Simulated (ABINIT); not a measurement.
# AlN (scaled on purpose to 1.04 of the tabulated volume): shift of the fundamental gap against temperature, fitted and tested on a withheld row

System: AlN (scaled on purpose to 1.04 of the tabulated volume), 1 Al and 1 N in the cell, space group Fm-3m. Cell as run: a = 2.915, b = 2.915, c = 2.915 Å, angles 60.0, 60.0, 60.0°, 2 atoms.

Method: DFT LDA, scalar-relativistic, plane waves, PseudoDojo norm-conserving pseudopotentials (ABINIT 10.8.3). Settings shared by all rows: cutoff 42 Ha, 24×24×24 k-mesh, fixed occupations, 4×4×4 q-mesh, fine mesh 24×24×24, 14 bands, sternheimer 1, zcut 0.01 eV, froehlich correction on. The Fröhlich pole makes the plain sum converge as a + b/N at large N. The last two meshes, N = 16 and 24, extrapolate to a = -314 meV, against -335 meV with the analytic term on the densest mesh; coarser meshes do not yet follow the law. Without the analytic Fröhlich term at the zone centre the densest mesh gives -250 meV against -335 meV with it. The difference is the size of the analytic term on this mesh.

Non-adiabatic Allen-Heine-Cardona theory, fixed cell.

The table, with one value held back:

```csv
temperature (K),shift of the fundamental gap (meV)
0,-335
100,-337
200,-347
300,-368
400,-402
500,-444
600,-492
700,?
800,-600
```

Q: What shift of the fundamental gap should the row at temperature = 700 K hold? Fit a suitable law to the other rows.

**Law.** In a one-oscillator model the gap shift follows the Bose–Einstein number n = 1/(exp(Θ/T) − 1). A scan over Θ on the fitted rows gives the least misfit at Θ = 900 K, and the rest is a straight line in n. In symbols, ΔE = c0 + c1 n, with shift of the fundamental gap in meV.

**Fit.** Least squares on 8 rows: the means are 0.143443 for n and -415.625 for the value; the sums about the means are Sxx = 0.204949 and Sxy = -111.307. So c1 = Sxy/Sxx = -543.1 and c0 = -415.625 − c1 × 0.143443 = -337.72.

```csv
temperature (K),n,computed,fit,computed − fit
0,0,-335,-337.7,2.7
100,1.234e-4,-337,-337.8,0.8
200,0.011234,-347,-343.8,-3.2
300,0.052396,-368,-366.2,-1.8
400,0.11782,-402,-401.7,-0.3
500,0.19803,-444,-445.3,1.3
600,0.28722,-492,-493.7,1.7
800,0.48072,-600,-598.8,-1.2
```

An adiabatic single oscillator would have c0 = c1/2 = -272 meV; the fit has c0 = -338 meV. The two need not agree: several modes take part, and in a polar crystal a non-adiabatic part adds to the shift at all temperatures.

**Prediction.** At temperature = 700 K, n = 0.38208, so the law predicts -545.2 meV. The computed value is -545 meV, within one unit of its last digit of the prediction. The row lies between fitted rows, so this is an interpolation. The miss is of the size of the rounding of the printed values.

Measured cost of this study's runs, whether or not they are used above (ABINIT, LDA, AlN, 2 atoms, cutoff 42 Ha, q-mesh 4×4×4), all on 4 MPI ranks of Intel Xeon at 2.70GHz, shared host:

| run | k-mesh | dense mesh | wall time |
| --- | --- | --- | --- |
| phonons and first-order potentials by linear response | 8×8×8 | – | 20 min |
| electron-phonon self-energy | 24×24×24 | 24×24×24 | 1.9 min |

Each time is that of one step. Some steps read the files of earlier runs, which need not all be listed here.

[Launcher and loader lines and one remark on files are left out of these logs.]

[Logs are printed without paths, hosts, clocks, repeated set-up lines and the standing remarks that a program may print on its own settings, such as how far it seeks lower states.]

[Hosts, paths, dates, database ids (printed as entryN), source tags and the programs' standing remarks are cut or masked in the printed files.]
